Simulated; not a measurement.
# AlNi (Pm-3m): optical mode 2 T1u, singlet against strain, fitted and tested on a withheld row

The database entry behind the starting cell differs from later determinations by our own check (about 0.2 % short), so it need not match the best structure at ambient conditions.

System: AlNi (Pm-3m), 1 Al and 1 Ni in the cell. From the study “AlNi (Pm-3m): modes against biaxial strain in the (111) plane”.

Method: DFT LDA, scalar-relativistic, plane waves, PAW; PAW set soft_1. Settings shared by all rows: cutoff 420 eV. These are harmonic frequencies at zero temperature: anharmonic shifts, linewidths and thermal expansion are left out. The runs are without spin polarisation, although the cell has an odd electron count. The PAW files were made for PBE; the program adapts parts of them to the functional of the run, but their partial waves stay those of PBE, an approximation that was not tested in this session. Only the zone centre was solved, so an instability at another wavevector cannot show here.

Optical modes are counted from below at rest and tracked from member to member by their patterns, and modes that stay within 0.3 cm⁻¹ of each other stand once; labels, where given, are those at rest; the edges not held and the atoms are relaxed in each cell; all runs use 16×16×16 k points and Methfessel-Paxton smearing of 0.2 eV.

Results; the value marked ? is withheld:

| strain (%) | optical mode 2 T1u, singlet (cm⁻¹) |
| --- | --- |
| -4 | 281.44 |
| -3 | 288.56 |
| -2 | 295.07 |
| -1 | 301.29 |
| 0 | ? |
| 1 | 312.86 |
| 2 | 317.96 |
| 3 | 322.47 |
| 4 | 326.57 |

Q: Choose a law, fit it, and give the withheld optical mode 2 T1u, singlet (strain = 0 %).

**Law.** A mode that keeps its pattern shifts smoothly with strain, linearly at first; a cubic holds the slope and its change. In symbols, ω = c0 + c1 x + c2 x² + c3 x³, x in %, with optical mode 2 T1u, singlet in cm⁻¹.

**Fit.** Least squares on 8 rows gives c0 = 307.317, c1 = 5.732, c2 = -0.20523 and c3 = -0.0061027.

```csv
strain (%),computed,fit,computed − fit
-4,281.44,281.496,-0.056
-3,288.56,288.439,0.121
-2,295.07,295.081,-0.011
-1,301.29,301.386,-0.096
1,312.86,312.838,0.022
2,317.96,317.911,0.049
3,322.47,322.501,-0.031
4,326.57,326.571,-0.001
```

At zero strain the mode shifts by 5.73 cm⁻¹, or 1.87 %, for each percent of strain.

**Prediction.** At strain = 0 % the law predicts 307.317 cm⁻¹. The computed value is 307.26 cm⁻¹, 0.057 below the prediction (under 0.1 % of it). The row lies between fitted rows, so this is an interpolation. The miss is about equal to the rms residual of the fit, 0.062.

Measured cost of this study's runs, whether or not they are used above (LDA, AlNi, 2 atoms, cutoff 420 eV), all on 4 threads of Arm Neoverse V2, shared host:

| run | k-mesh | runs | wall time |
| --- | --- | --- | --- |
| cell relaxation | 8×8×8 | 1 | 1.1 s |
| cell relaxation | 14×14×14 | 1 | 2.4 s |
| cell relaxation | 16×16×16 | 9 | 2.7 to 10 s each |
| DFPT phonons | 16×16×16 | 9 | 7.7 to 20 s each |

[Logs are printed without paths, hosts, clocks, repeated set-up lines and the standing remarks that a program may print on its own settings, such as how far it seeks lower states.]

[Hosts, paths, dates, database ids (printed as entryN), source tags and the programs' standing remarks are cut or masked in the printed files.]
